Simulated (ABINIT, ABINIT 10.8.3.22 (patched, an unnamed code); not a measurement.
**How the form of the self-energy moves the gap of NaHO (R3m)**

How much does the gap of NaHO (R3m) depend on the approximation to the self-energy?

Program: ABINIT 10.8.3.22 (patched build). Level of theory: LDA and many-body steps on it, plane waves. Results are calculated unless marked as measured.

## Step 1: Starting point

Symmetry: R3m, No. 160, trigonal system. Conventional cell: a = 3.811 Å, b = 3.811 Å, c = 7.622 Å, α = 90.00°, β = 90.00°, γ = 120.00°. Na has 3 H at 2.26 Å and 6 O at 2.44 to 2.65 Å nearest. Nearest to H lie 1 O at 0.97 Å and 3 Na at 2.26 Å. O has 1 H at 0.97 Å and 6 Na at 2.44 to 2.65 Å nearest. Farther neighbours and most contacts between anions are not listed.

The cell and positions are those that the Materials Project relaxed with its own functionals (PBE, PBE+U or r2SCAN), kept fixed.

## Step 2: Empty states on the mesh, 4×4×4 mesh, 63 bands

This step: ABINIT 10.8.3.22 (patched build); DFT, LDA, plane waves, norm-conserving pseudopotentials.

The sums over transitions need many empty states on a uniform mesh; this step solves for them.

The input, run.abi:

```
acell 3*1.0 Angstrom
rprim 
  1.905653384186 1.100229494321 2.540512334809
  -1.905653384186 1.100229494321 2.540512334809
  -0.000000000000 -2.200458988704 2.540512334782
ntypat 3
znucl 11 1 8
natom 3
typat 1 2 3
xred 
  0.014030000000 0.014030000000 0.014030000000
  0.613306000000 0.613306000000 0.613306000000
  0.485869000000 0.485869000000 0.485869000000
pp_dirpath "pseudos"
pseudos "Na.upf, H.upf, O.upf"
ecut 38
ngkpt 4 4 4
nshiftk 1
shiftk 0 0 0
kptopt 1
chksymbreak 0
iscf -2
irdden 1
istwfk *1
nband 63
nbdbuf 4
tolwfr 1e-09
nstep 60
prtvol 0
indata_prefix "in"
outdata_prefix "out"
tmpdata_prefix "tmp"
```

Started as:

```
$ abinit run.abi > log
```

Numbers of over 12 decimals in the logs are rounded to 6 here.

Log:

```text
.Version 10.8.3.22 of ABINIT. v10.8.2 released Aug 2026.

 Symmetries : space group R3 m (#160); Bravais hR (rhombohedral)
[... echo of the input left out ...]
== DATASET  1 ==================================================================
-   mpi_nproc: 1, omp_nthreads: -1 (-1 if OMP is not activated)

--- !DatasetInfo
iteration_state: {dtset: 1, }
dimensions: {natom: 3, nkpt: 13, mband: 63, nsppol: 1, nspinor: 1, nspden: 1, mpw: 2428, }
cutoff_energies: {ecut:  38.0, pawecutdg:  -1.0, }
[...]
2.02891    2.06750    2.12065    2.12491    2.12491    2.15888    2.15888    2.17199
   2.17199    2.20666    2.22491    2.28781    2.31586    2.37171    2.37171    2.54843
   2.61626    2.61626    2.67791    2.67791    2.71611    2.71611    2.78936
 prteigrs : prtvol=0 or 1, do not print more k-points.

== END DATASET(S) ==============================================================
================================================================================

 -outvars: echo values of variables after computation  --------
            nband          63
             nkpt          13
          spgroup         160
 [... the other variables as echoed above ...]

 Calculation completed.
```

Wall time 60 s (1 MPI rank of Arm Neoverse N1, shared host); peak memory 0.09 GiB.

Numbers from this step:

* gap: 3.075 eV
* k of the valence top: 0, 0, 0
* k of the conduction bottom: 0, 0, 0
* least direct gap: 3.075 eV
* k points computed: 13
* lowest point of the top converged band, above the valence top: 72.7023 eV

On this mesh the gap is 3.075 eV.

The density comes from a self-consistent run that is not shown.

## Step 3: Screening, 4×4×4 mesh, 29 bands, screening to 114.3 eV

The RPA dielectric matrix is built and inverted for each q.

This step: RPA screening on LDA, plane waves, norm-conserving pseudopotentials.

run.abi: that of step 2 with these lines changed.

```diff
@@ -21,10 +21,11 @@
 chksymbreak 0
-iscf -2
-irdden 1
 istwfk *1
-nband 63
-nbdbuf 4
-tolwfr 1e-09
-nstep 60
-prtvol 0
+occopt 1
+irdwfk 1
+optdriver 3
+nband 29
+ecuteps 4.2
+inclvkb 2
+awtr 1
+symchi 1
 indata_prefix "in"
```

Started as:

```
$ abinit run.abi > log
```

Log:

```text
.Version 10.8.3.22 of ABINIT. v10.8.2 released Aug 2026.

 Symmetries : space group R3 m (#160); Bravais hR (rhombohedral)
[... echo of the input left out ...]
== DATASET  1 ==================================================================
-   mpi_nproc: 1, omp_nthreads: -1 (-1 if OMP is not activated)

--- !DatasetInfo
iteration_state: {dtset: 1, }
dimensions: {natom: 3, nkpt: 13, mband: 29, nsppol: 1, nspinor: 1, nspden: 1, mpw: 2428, }
cutoff_energies: {ecut:  38.0, pawecutdg:  -1.0, }
electrons: {nelect:   1.60000000E+01, charge:   0.00000000E+00, occopt:   1.00000000E+00, tsmear:   1.00000000E-02, }

 SCREENING: Calculation of the susceptibility and dielectric matrices

 Based on a program developped by R.W. Godby, V. Olevano, G. Onida, and L. Reining.
 Incorporated in ABINIT by V. Olevano, G.-M. Rignanese, and M. Torrent.
.Using double precision arithmetic ; gwpc =  8

[... cell and pseudopotentials left out ...]
--------------------------------------------------------------------------------

 ==== K-mesh for the wavefunctions ====
 Number of points in the irreducible wedge :    13
[... list of points left out ...]
 Together with  6 symmetry operations and time-reversal symmetry
 yields    64 points in the full Brillouin Zone.

 ==== Q-mesh for the screening function ====
 Number of points in the irreducible wedge :    13
[... list of points left out ...]
 Together with  6 symmetry operations and time-reversal symmetry
 yields    64 points in the full Brillouin Zone.

 setmesh: FFT mesh size selected  =    24x   24x   24
          total number of points  =        13824

 vcoul_init : cutoff-mode = AUXILIARY_FUNCTION
 q-points for optical limit:   1
     1)      0.000010    0.000020    0.000030

- screening: taking advantage of time-reversal symmetry
- Maximum band index for partially occupied states nbvw = 8
- Remaining bands to be divided among processors   nbcw = 21
- Number of bands treated by each node ~21

 Number of electrons calculated from density =   16.0000; Expected =   16.0000
 average of density, n =  0.074186
 r_s =    1.4764
 omega_plasma =   26.2735 [eV]

 calculating chi0 at frequencies [eV] :
  1    0.000000E+00    0.000000E+00
  2    0.000000E+00    2.627347E+01

--------------------------------------------------------------------------------
  q-point number  1        q = ( 0.000000, 0.000000, 0.000000) [r.l.u.]
--------------------------------------------------------------------------------
[... chi0 elements left out ...]
 For q-point:  0.000010 0.000020 0.000030
  dielectric constant =   2.3647
  dielectric constant without local fields =   2.5774

  Average fulfillment of the sum rule on Im[epsilon] for q-point    1 :     26.22  [%]
[... wings left out ...]
  q-point number  2        q = ( 0.250000, 0.000000, 0.000000) [r.l.u.]
--------------------------------------------------------------------------------
[... chi0 elements left out ...]
  Average fulfillment of the sum rule on Im[epsilon] for q-point    2 :     42.87  [%]

 [... 11 further q-points ...]
```

Elapsed: 32 s, on 1 MPI rank; peak memory 0.16 GiB.

Numbers from this step:

* ε∞ with local fields, on this mesh, along the program's q direction: 2.365
* the same without local fields: 2.577
* plasma frequency: 26.27 eV
* plane waves in the screening matrix: 89

Local fields lower ε∞ by 8 %. On a Γ-centred mesh this coarse the value itself is usually too large, while a short band sum pulls it down.

## Step 4: G0W0, Godby-Needs plasmon pole

The self-energy is evaluated for the states that the input lists, and the levels follow from it, in one-shot runs by the linearised quasiparticle equation.

This step: G0W0 on LDA, plane waves, norm-conserving pseudopotentials.

run.abi: that of step 3 with these lines changed.

```diff
@@ -24,8 +24,15 @@
 irdwfk 1
-optdriver 3
+optdriver 4
 nband 29
+gwcalctyp 0
+ecutsigx 38
+symsigma 1
+nkptgw 1
+kptgw 
+  0.0000000000 0.0000000000 0.0000000000
+bdgw 
+  7 11
 ecuteps 4.2
-inclvkb 2
-awtr 1
-symchi 1
+irdscr 1
+ppmodel 1
 indata_prefix "in"
```

Started as:

```
$ abinit run.abi > log
```

Log:

```text
.Version 10.8.3.22 of ABINIT. v10.8.2 released Aug 2026.

 Symmetries : space group R3 m (#160); Bravais hR (rhombohedral)
[... echo of the input left out ...]
== DATASET  1 ==================================================================
-   mpi_nproc: 1, omp_nthreads: -1 (-1 if OMP is not activated)

--- !DatasetInfo
iteration_state: {dtset: 1, }
dimensions: {natom: 3, nkpt: 13, mband: 29, nsppol: 1, nspinor: 1, nspden: 1, mpw: 2428, }
cutoff_energies: {ecut:  38.0, pawecutdg:  -1.0, }
electrons: {nelect:   1.60000000E+01, charge:   0.00000000E+00, occopt:   1.00000000E+00, tsmear:   1.00000000E-02, }

 SIGMA: Calculation of the GW corrections

 Based on a program developped by R.W. Godby, V. Olevano, G. Onida, and L. Reining.
 Incorporated in ABINIT by V. Olevano, G.-M. Rignanese, and M. Torrent.
.Using double precision arithmetic ; gwpc =  8

[... cell and pseudopotentials left out ...]
--------------------------------------------------------------------------------

 ==== K-mesh for the wavefunctions ====
 Number of points in the irreducible wedge :    13
[... list of points left out ...]
 Together with  6 symmetry operations and time-reversal symmetry
 yields    64 points in the full Brillouin Zone.

 ==== Q-mesh for screening function ====
 Number of points in the irreducible wedge :    13
[... list of points left out ...]
 Together with  6 symmetry operations and time-reversal symmetry
 yields    64 points in the full Brillouin Zone.

 vcoul_init : cutoff-mode = AUXILIARY_FUNCTION
 q-points for optical limit:   1
     1)      0.000010    0.000020    0.000030
 setmesh: FFT mesh size selected  =    36x   36x   36
          total number of points  =        46656

 Number of electrons calculated from density =   16.0000; Expected =   16.0000
 average of density, n =  0.074186
 r_s =    1.4764
 omega_plasma =   26.2735 [eV]

 === KS Band Gaps ===
  >>>> For spin  1
   Minimum direct gap =   3.0749 [eV], located at k-point      :   0.0000  0.0000  0.0000
   Fundamental gap    =   3.0749 [eV], Top of valence bands at :   0.0000  0.0000  0.0000
                                       Bottom of conduction at :   0.0000  0.0000  0.0000
 SIGMA fundamental parameters:
 PLASMON POLE MODEL  1
 number of plane-waves for SigmaX                 2413
 number of plane-waves for SigmaC and W             89
 number of plane-waves for wavefunctions          2413
 number of bands                                    29
 number of independent spin polarizations            1
 number of spinorial components                      1
 number of k-points in IBZ                          13
 number of q-points in IBZ                          13
 number of symmetry operations                       6
 number of k-points in BZ                           64
 number of q-points in BZ                           64
 number of frequencies for dSigma/dE                 9
 frequency step for dSigma/dE [eV]                0.25
 number of omega for Sigma on real axis              0
 max omega for Sigma on real axis  [eV]           0.00
 zcut for avoiding poles [eV]                     0.10

 EPSILON^-1 parameters (SCR file):
 dimension of the eps^-1 matrix on file             89
 dimension of the eps^-1 matrix used                89
 number of plane-waves for wavefunctions          2413
 number of bands                                    29
 number of q-points in IBZ                          13
 number of frequencies                               2
 number of real frequencies                          1
 number of imag frequencies                          1

 matrix elements of self-energy operator (all in [eV])

 Perturbative Calculation

--- !SelfEnergy_ee
iteration_state: {dtset: 1, }
kpoint     : [   0.000,    0.000,    0.000, ]
spin       : 1
KS_gap     :    3.075
QP_gap     :    5.980
Delta_QP_KS:    2.905
data: !SigmaeeData |
     Band     E0 <VxcDFT>   SigX SigC(E0)      Z dSigC/dE  Sig(E)    E-E0       E
        7  -0.702 -18.927 -24.865   4.399   0.788  -0.270 -20.139  -1.213  -1.915
        8  -0.702 -18.927 -24.865   4.399   0.788  -0.270 -20.139  -1.213  -1.915
        9   2.373 -10.279  -5.721  -2.600   0.864  -0.157  -8.587   1.692   4.065
       10  12.151  -7.750  -2.331  -3.157   0.865  -0.156  -5.792   1.958  14.109
       11  12.151  -7.750  -2.331  -3.157   0.865  -0.156  -5.792   1.958  14.109

== END DATASET(S) ==============================================================
================================================================================

 -outvars: echo values of variables after computation  --------
           etotal      0.0000000000E+00
            nband          29
             nkpt          13
          spgroup         160
 [... the other variables as echoed above ...]

 Calculation completed.
```

Run time: 5.2 s. Hardware: 1 MPI rank; peak memory 0.16 GiB.

This step gave:

| Quantity | Value |
| --- | --- |
| G0W0 gap on the points computed | 5.98 eV |
| starting gap on the mesh | 3.075 eV |
| k of the valence top | 0, 0, 0 |
| k of the conduction bottom | 0, 0, 0 |
| Z at the valence top | 0.788 |
| Z at the conduction bottom | 0.864 |
| least direct G0W0 gap on the computed points | 5.98 eV |

The gap on the mesh goes from 3.07 eV to 5.98 eV, a correction of +2.91 eV.

## Step 5: G0W0, Hybertsen-Louie plasmon pole

run.abi: that of step 4 with these lines changed.

```diff
@@ -36,3 +36,3 @@
 irdscr 1
-ppmodel 1
+ppmodel 2
 indata_prefix "in"
```

Started as:

```
$ abinit run.abi > log
```

Log:

```text
.Version 10.8.3.22 of ABINIT. v10.8.2 released Aug 2026.

 Symmetries : space group R3 m (#160); Bravais hR (rhombohedral)
[... echo of the input left out ...]
== DATASET  1 ==================================================================
-   mpi_nproc: 1, omp_nthreads: -1 (-1 if OMP is not activated)

--- !DatasetInfo
iteration_state: {dtset: 1, }
dimensions: {natom: 3, nkpt: 13, mband: 29, nsppol: 1, nspinor: 1, nspden: 1, mpw: 2428, }
cutoff_energies: {ecut:  38.0, pawecutdg:  -1.0, }
electrons: {nelect:   1.60000000E+01, charge:   0.00000000E+00, occopt:   1.00000000E+00, tsmear:   1.00000000E-02, }

 SIGMA: Calculation of the GW corrections

 Based on a program developped by R.W. Godby, V. Olevano, G. Onida, and L. Reining.
 Incorporated in ABINIT by V. Olevano, G.-M. Rignanese, and M. Torrent.
.Using double precision arithmetic ; gwpc =  8

[... cell and pseudopotentials left out ...]
--------------------------------------------------------------------------------

 ==== K-mesh for the wavefunctions ====
 Number of points in the irreducible wedge :    13
[... list of points left out ...]
 Together with  6 symmetry operations and time-reversal symmetry
 yields    64 points in the full Brillouin Zone.

 ==== Q-mesh for screening function ====
 Number of points in the irreducible wedge :    13
[... list of points left out ...]
 Together with  6 symmetry operations and time-reversal symmetry
 yields    64 points in the full Brillouin Zone.

 vcoul_init : cutoff-mode = AUXILIARY_FUNCTION
 q-points for optical limit:   1
     1)      0.000010    0.000020    0.000030
 setmesh: FFT mesh size selected  =    36x   36x   36
          total number of points  =        46656

 Number of electrons calculated from density =   16.0000; Expected =   16.0000
[...]
number of q-points in IBZ                          13
 number of symmetry operations                       6
 number of k-points in BZ                           64
 number of q-points in BZ                           64
 number of frequencies for dSigma/dE                 9
 frequency step for dSigma/dE [eV]                0.25
 number of omega for Sigma on real axis              0
 max omega for Sigma on real axis  [eV]           0.00
 zcut for avoiding poles [eV]                     0.10

 EPSILON^-1 parameters (SCR file):
 dimension of the eps^-1 matrix on file             89
 dimension of the eps^-1 matrix used                89
 number of plane-waves for wavefunctions          2413
 number of bands                                    29
 number of q-points in IBZ                          13
 number of frequencies                               2
 number of real frequencies                          1
 number of imag frequencies                          1

 matrix elements of self-energy operator (all in [eV])

 Perturbative Calculation

--- !SelfEnergy_ee
iteration_state: {dtset: 1, }
kpoint     : [   0.000,    0.000,    0.000, ]
spin       : 1
KS_gap     :    3.075
QP_gap     :    6.697
Delta_QP_KS:    3.622
data: !SigmaeeData |
     Band     E0 <VxcDFT>   SigX SigC(E0)      Z dSigC/dE  Sig(E)    E-E0       E
        7  -0.702 -18.927 -24.865   3.519   0.892  -0.121 -21.086  -2.159  -2.861
        8  -0.702 -18.927 -24.865   3.519   0.892  -0.121 -21.086  -2.159  -2.861
        9   2.373 -10.279  -5.721  -2.958   0.915  -0.093  -8.816   1.463   3.836
       10  12.151  -7.750  -2.331  -3.328   0.919  -0.089  -5.829   1.922  14.073
       11  12.151  -7.750  -2.331  -3.328   0.919  -0.089  -5.829   1.922  14.073

== END DATASET(S) ==============================================================
================================================================================

 -outvars: echo values of variables after computation  --------
           etotal      0.0000000000E+00
            nband          29
             nkpt          13
          spgroup         160
 [... the other variables as echoed above ...]

 Calculation completed.
```

Elapsed: 5.6 s, on 1 MPI rank; peak memory 0.16 GiB.

This step gave:

* G0W0 gap on the points computed: 6.697 eV
* starting gap on the mesh: 3.075 eV
* k of the valence top: 0, 0, 0
* k of the conduction bottom: 0, 0, 0
* Z at the valence top: 0.892
* Z at the conduction bottom: 0.915
* least direct G0W0 gap on the computed points: 6.697 eV

Against G0W0 in ABINIT (4×4×4 mesh, 29 bands, screening to 114.3 eV, Godby-Needs plasmon pole), the gap moves by +0.717 eV.

## Step 6: G0W0, Engel-Farid plasmon pole

run.abi: that of step 5 with these lines changed.

```diff
@@ -36,3 +36,3 @@
 irdscr 1
-ppmodel 2
+ppmodel 4
 indata_prefix "in"
```

Started as:

```
$ abinit run.abi > log
```

Log:

```text
.Version 10.8.3.22 of ABINIT. v10.8.2 released Aug 2026.

 Symmetries : space group R3 m (#160); Bravais hR (rhombohedral)
[... echo of the input left out ...]
== DATASET  1 ==================================================================
-   mpi_nproc: 1, omp_nthreads: -1 (-1 if OMP is not activated)

--- !DatasetInfo
iteration_state: {dtset: 1, }
dimensions: {natom: 3, nkpt: 13, mband: 29, nsppol: 1, nspinor: 1, nspden: 1, mpw: 2428, }
cutoff_energies: {ecut:  38.0, pawecutdg:  -1.0, }
[...]
9   2.373 -10.279  -5.721  -2.692   0.877  -0.140  -8.642   1.637   4.010
       10  12.151  -7.750  -2.331  -3.200   0.881  -0.135  -5.795   1.956  14.107
       11  12.151  -7.750  -2.331  -3.200   0.881  -0.135  -5.795   1.956  14.107

== END DATASET(S) ==============================================================
================================================================================

 -outvars: echo values of variables after computation  --------
           etotal      0.0000000000E+00
            nband          29
             nkpt          13
          spgroup         160
 [... the other variables as echoed above ...]

 Calculation completed.
```

Run time: 4.3 s. Hardware: 1 MPI rank; peak memory 0.16 GiB.

Numbers from this step:

```yaml
g0w0_gap_on_the_points_computed: 5.963 eV
starting_gap_on_the_mesh: 3.075 eV
k_of_the_valence_top: 0, 0, 0
k_of_the_conduction_bottom: 0, 0, 0
least_direct_g0w0_gap_on_the_computed_points: 5.963 eV
```

Against G0W0 in ABINIT (4×4×4 mesh, 29 bands, screening to 114.3 eV, Godby-Needs plasmon pole), the gap moves by −0.017 eV.

## Step 7: One-shot COHSEX

This step: one-shot COHSEX on LDA, plane waves, norm-conserving pseudopotentials.

run.abi: that of step 6 with these lines changed.

```diff
@@ -26,3 +26,3 @@
 nband 29
-gwcalctyp 0
+gwcalctyp 7
 ecutsigx 38
@@ -36,3 +36,2 @@
 irdscr 1
-ppmodel 4
 indata_prefix "in"
```

Started as:

```
$ abinit run.abi > log
```

Log:

```text
.Version 10.8.3.22 of ABINIT. v10.8.2 released Aug 2026.

 Symmetries : space group R3 m (#160); Bravais hR (rhombohedral)
[... echo of the input left out ...]
== DATASET  1 ==================================================================
-   mpi_nproc: 1, omp_nthreads: -1 (-1 if OMP is not activated)

--- !DatasetInfo
iteration_state: {dtset: 1, }
dimensions: {natom: 3, nkpt: 13, mband: 29, nsppol: 1, nspinor: 1, nspden: 1, mpw: 2428, }
cutoff_energies: {ecut:  38.0, pawecutdg:  -1.0, }
[...]
9   2.373 -10.279  -5.721  -3.498   1.000   0.000  -9.219   1.060   3.433
       10  12.151  -7.750  -2.331  -4.097   1.000   0.000  -6.428   1.322  13.473
       11  12.151  -7.750  -2.331  -4.097   1.000   0.000  -6.428   1.322  13.473

== END DATASET(S) ==============================================================
================================================================================

 -outvars: echo values of variables after computation  --------
           etotal      0.0000000000E+00
            nband          29
             nkpt          13
          spgroup         160
 [... the other variables as echoed above ...]

 Calculation completed.
```

Run time: 3.7 s. Hardware: 1 MPI rank; peak memory 0.16 GiB.

Numbers from this step:

- quasiparticle gap on the points computed: 7.618 eV
- starting gap on the mesh: 3.075 eV
- k of the valence top: 0, 0, 0
- k of the conduction bottom: 0, 0, 0
- least direct quasiparticle gap on the computed points: 7.618 eV

Against G0W0 in ABINIT (4×4×4 mesh, 29 bands, screening to 114.3 eV, Godby-Needs plasmon pole), the gap moves by +1.638 eV.

(Part 1 of 2 ends here.)

[Paths, hosts, dates, memory and timing lines, banners, echoed tables and standing remarks are left out of the program output.]

[Logs are printed without paths, hosts, clocks, repeated set-up lines and the standing remarks that a program may print on its own settings, such as how far it seeks lower states.]

[Runs of the session that timed out or met a known fault of the program may be left out.]

[Hosts, paths, dates, database ids (printed as entryN), source tags and the programs' standing remarks are cut or masked in the printed files.]

[G0W0 gaps are taken among the corrected bands and points alone; a level outside them can change the order at an edge.]

[Where the unnamed code stands beside ABINIT at settings called matched, ABINIT's density can come from a denser mesh and the files from another edition; pairs whose starting gaps differed by over 0.03 eV were left out, so agreement reads better than it is.]
